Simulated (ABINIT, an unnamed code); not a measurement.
# Ho (P6_3/mmc): electron-phonon coupling, part 2 of 2

How strong is the electron-phonon coupling in Ho (P6_3/mmc)?

ABINIT 10.8.3; DFT PBE, scalar-relativistic, plane waves, PseudoDojo norm-conserving, 4f in core pseudopotentials.

So far, electron-phonon coupling constant: step 10 (electron-phonon sums) 0.827; step 11 (integration Gaussian, broadening 0.005 Ha) 0.647. Also logarithmic mean frequency weighted by the coupling (K): step 10 106; step 11 102. The relaxed cell has a = 3.584, c = 5.599 Å (conventional setting).

**12. Coupling on the Fermi surface**

The same sum with Gaussians of 0.27 eV shows how far λ hangs on the way of summing.

Contents of eph.abi:

```
# electron-phonon driver
optdriver 7
eph_task 1
getwfk_filepath "nscfo_WFK"
getddb_filepath "all_DDB"
getdvdb_filepath "all_DVDB"
ddb_ngqpt 4 4 2
eph_intmeth 1
eph_fsmear 0.01
eph_fsewin 0.15
symdynmat 0
dipdip 0
dipquad 0
quadquad 0
ph_ngqpt 12 12 12
ph_nqshift 1
ph_qshift 0.0 0.0 0.0
ph_intmeth 1
ph_smear 3.0 meV
ph_ndivsm 8
ph_nqpath 8
ph_qpath 
    0.0 0.0 0.0
    0.5 0.0 0.0
    0.33333333 0.33333333 0.0
    0.0 0.0 0.0
    0.0 0.0 0.5
    0.5 0.0 0.5
    0.33333333 0.33333333 0.5
    0.0 0.0 0.5
prtphdos 0

# basis, mesh and filling
ecut 21.0
ngkpt 24 24 12
nshiftk 1
shiftk 0.0 0.0 0.0
istwfk *1
occopt 7
tsmear 0.01
nband 18
nstep 100
diemac 1000000.0
prtebands 0
prtgsr 0

# cell and atoms
acell 3*1.0 Angstrom
rprim 
    3.583621872 0.0 0.0
    -1.791810936 3.103507578 0.0
    0.0 0.0 5.598868385
ntypat 1
znucl 67
natom 2
typat 1 1
xred 
    1/3 2/3 0.25
    2/3 1/3 0.75
pp_dirpath "./pseudo"
pseudos "Ho.upf"
```

Launch:

```bash
$ OMP_NUM_THREADS=1 mpirun -n 16 abinit eph.abi > eph.log
```

Numbers from this step:

| Property | Result |
| --- | --- |
| electron-phonon coupling constant | 0.5174 |
| logarithmic mean frequency weighted by the coupling | 102.7 K |

Couplings of single modes at the solved wavevectors; frequencies and widths converted from Hartree. Mode couplings, the first 40 of 45 rows:

```csv
q (fractions),mode,frequency (cm⁻¹),lambda,linewidth (GHz)
0 0 0,4,65.3,0.1454,25.94
0 0 0,5,65.3,0.1454,25.94
0 0 0,6,110.9,0.0551,28.3
0.25 0 0,1,42.2,0.0834,6.22
0.25 0 0,2,43.4,0.0775,6.11
0.25 0 0,3,69.6,0.0755,15.28
0.25 0 0,4,79.8,0.0859,22.85
0.25 0 0,5,88,0.0993,32.15
0.25 0 0,6,110.4,0.0358,18.23
0.5 0 0,1,56.1,0.0999,13.13
0.5 0 0,2,65.6,0.097,17.41
0.5 0 0,3,89.9,0.1098,37.04
0.5 0 0,4,99.8,0.0362,15.07
0.5 0 0,5,101.9,0.0616,26.74
0.5 0 0,6,102.2,0.0396,17.28
0.25 0.25 0,1,67.3,0.1028,19.44
0.25 0.25 0,2,71,0.0947,19.93
0.25 0.25 0,3,77.6,0.1057,26.57
0.25 0.25 0,4,96.3,0.081,31.39
0.25 0.25 0,5,97.8,0.0537,21.45
0.25 0.25 0,6,99.4,0.0693,28.61
0 0 0.5,1,47.6,0.0542,5.13
0 0 0.5,2,47.6,0.0542,5.13
0 0 0.5,3,47.6,0.0542,5.13
0 0 0.5,4,47.6,0.0542,5.13
0 0 0.5,5,82,0.0654,18.38
0 0 0.5,6,82,0.0654,18.38
0.25 0 0.5,1,63.5,0.0775,13.06
0.25 0 0.5,2,63.5,0.0775,13.06
0.25 0 0.5,3,63.7,0.1058,17.92
0.25 0 0.5,4,63.7,0.1058,17.92
0.25 0 0.5,5,94.4,0.0513,19.08
0.25 0 0.5,6,94.4,0.0513,19.08
0.5 0 0.5,1,67.2,0.1459,27.5
0.5 0 0.5,2,67.2,0.1459,27.5
0.5 0 0.5,3,76.4,0.0787,19.2
0.5 0 0.5,4,76.4,0.0787,19.2
0.5 0 0.5,5,100.9,0.0826,35.12
0.5 0 0.5,6,100.9,0.0826,35.12
0.25 0.25 0.5,1,53.6,0.2128,25.54
```

The run also writes an interpolated α²F; it is smeared by 3 meV, which distorts soft spectra, and is not used here.

λ sums to 0.52 on the q mesh, where the acoustic modes at Γ count as zero, against 0.83 by tetrahedra; the strongest single coupling, 0.21, is that of mode 1 at q = (0.25 0.25 0.5).

**13. The ways of summing compared**

On a dense enough mesh, tetrahedra and narrow Gaussians give the same coupling.

λ by way of summing:

```csv
Fermi-surface sums,lambda (q mesh),ω_log (K)
tetrahedra,0.827,106.2
Gaussian 0.005 Ha,0.6468,102.1
Gaussian 0.01 Ha,0.5174,102.7
```

On the q mesh λ spans 0.52 to 0.83, so the value hangs on the way of summing and is not settled.

**14. Cross-check with the unnamed code**

A second program on the same cell, potentials, cutoff and meshes tests the implementation of the phonon response, not its convergence. Its couplings are summed in its own way.

This step: DFT PBE, scalar-relativistic, plane waves, norm-conserving pseudopotentials, 4f in core (unnamed code).

Contents of input.yaml:

```yaml
crystal:
  lattice:
    - [3.5836218716, 0.0, 0.0]
    - [-1.7918109358, 3.1035075784, 0.0]
    - [0.0, 0.0, 5.5988683853]
  atoms:
    - { symbol: Ho, position: [0.3333333333, 0.6666666667, 0.25] }
    - { symbol: Ho, position: [0.6666666667, 0.3333333333, 0.75] }
kpoints:
  mp_grid: { grid: [12, 12, 6] }
hamiltonian:
  xc: pbe
  pseudopotentials:
    kind: nc
    paw: { Ho: "pseudopotentials/pbe/nc/lanthanide_3plus/Ho.nc.paw" }
    accuracy: standard
scf:
  occupations: { method: gaussian, width: 0.27211 }
output:
  eigenvalues: true
basis:
  ecutwfc: 571.439
phonons:
  method: dfpt
  qmesh: [4, 4, 2]
  temperatures: { t_max: 1000, t_step: 50 }
  qpath:
    path:
      - [[0.0, 0.0, 0.0], [0.5, 0.0, 0.0], [0.33333333, 0.33333333, 0.0], [0.0, 0.0, 0.0], [0.0, 0.0, 0.5], [0.5, 0.0, 0.5], [0.33333333, 0.33333333, 0.5], [0.0, 0.0, 0.5]]
      - [[0.5, 0.0, 0.5], [0.5, 0.0, 0.0]]
      - [[0.33333333, 0.33333333, 0.5], [0.33333333, 0.33333333, 0.0]]
    npoints: 10
  electrical_resistivity: { temperatures: [77, 300], mesh: [24, 24, 12] }
```

Launch:

```bash
$ dft run input.yaml --threads 16 --pin off --max-ram 32768MiB --backend cpu --events-out ev --progress --plain --runs-dir out
```

Run time: 5.7 min. Hardware: 16 threads; peak memory 4.1 GiB; 85 min of CPU time.

Read from the output:

```yaml
sum_rule_residual_before_enforcement: 1.32e-4 eV/Å²
mean_frequency: 77.7 cm⁻¹
debye_temperature_second_moment: 149 K
logarithmic_mean_frequency: 74.4 cm⁻¹
electron_phonon_coupling_constant: 0.6532
logarithmic_mean_frequency_weighted_by_the_coupling: 99.9 K
lowest_mode_on_the_q_mesh_acoustic_ones_at_the_zone_centre_apart: 42.24 cm⁻¹
vibrational_entropy_at_300_k: 50.80 J/(mol atoms K)
```

The alpha^2 F has structure finer than the step of the table below, so its rows give means over 0.5 meV, whole bins alone (the curve runs from 0.027 to 13.8 meV). Peaks (meV: height): 6.62: 0.556, 10.03: 0.483, 12.19: 0.983, 12.46: 0.645.

Alpha^2 F against phonon energy; means over each step:

```csv
phonon energy (meV),alpha^2 F
0.5,9.4e-6
1.0,2.6e-4
1.5,9.8e-4
2.0,0.00199
2.5,0.00334
3.0,0.00543
3.5,0.00901
4.0,0.0154
4.5,0.0260
5.0,0.0415
5.5,0.0640
6.0,0.103
6.5,0.404
7.0,0.529
7.5,0.426
8.0,0.368
8.5,0.316
9.0,0.310
9.5,0.369
10.0,0.424
10.5,0.337
11.0,0.322
11.5,0.325
12.0,0.456
12.5,0.574
13.0,0.337
13.5,0.0826
```

**15. Side by side: ABINIT PseudoDojo and the unnamed code, PseudoDojo**

Numbers from this step:

| Quantity | Value |
| --- | --- |
| root-mean-square difference | 0.02 cm⁻¹ |
| largest difference | 0.04 cm⁻¹ |
| root-mean-square difference on the path | 0.3 cm⁻¹ |
| largest difference on the path | 1.7 cm⁻¹ |

The two runs side by side. Further quantities:

```csv
quantity,ABINIT PseudoDojo,"unnamed code, PseudoDojo"
λ,0.827,0.653
ω_log (K),106.2,99.9
```

At the solved wavevectors the largest difference (acoustic modes at Γ apart) is 0.04 % of the highest mode; λ differs by 27 %.

**16. Results**

```
space group after relaxation                                       : P6_3/mmc
volume per atom                                                    : 31.1 Å³
highest optical zone-centre mode (no LO-TO term)                   : 110.9 cm⁻¹
lowest optical zone-centre mode                                    : 65.3 cm⁻¹
q mesh                                                             : 4×4×2
lowest mode on the q mesh (acoustic ones at the zone centre apart) : 42.2 cm⁻¹
zero-point energy per atom                                         : 14.4 meV
heat capacity at 300 K                                             : 24.6 J/(mol atoms K)
vibrational entropy at 300 K                                       : 50.8 J/(mol atoms K)
electron-phonon coupling constant                                  : 0.827
logarithmic mean frequency weighted by the coupling                : 106.2 K
density of states at the Fermi level                               : 3.58 states/eV/cell
imaginary modes on the q mesh                                      : none
largest difference from the unnamed code, PseudoDojo                         : 0.04 cm⁻¹
```

These meshes don't fix the electron-phonon coupling of Ho (P6_3/mmc): λ on the q mesh runs from 0.52 to 0.83 with the way of summing. Ho (P6_3/mmc) is dynamically stable on the 4×4×2 mesh; its spectrum reaches 112 cm⁻¹. At the PBE level the optical modes of Ho (P6_3/mmc) at the zone centre run from 65 to 111 cm⁻¹. The base run prints -0.53 GPa, mostly the error of a finite basis; the relaxation, with a smoothed and higher cutoff, had brought the cell to rest. λ is 0.83 by tetrahedra on the dense mesh and 0.65 by the unnamed code's sums without a broadening; neither is converged in the meshes. ABINIT PseudoDojo and the unnamed code, PseudoDojo agree to 0.04 cm⁻¹ (0.04 % of the highest mode compared) on all solved modes but the acoustic ones at Γ. These are harmonic frequencies at zero temperature: anharmonic shifts and linewidths and thermal expansion are left out. Spin-orbit coupling is left out, which can matter for the heavy elements here. In a metal the frequencies hang on the k mesh and the smearing, most of all near Kohn anomalies. The 4f electrons are frozen in the core as for a trivalent ion, so their moments and any magnetic order are left out. The unnamed code warns that the cutoff lies 16 % under the one recommended for these files; agreement at one cutoff is not convergence.

[Host names and launcher messages were left out of these logs when they were recorded.]

[Logs are printed without paths, hosts, clocks, repeated set-up lines and the standing remarks that a program may print on its own settings, such as how far it seeks lower states.]

[Hosts, paths, dates, database ids (printed as entryN), source tags and the programs' standing remarks are cut or masked in the printed files.]
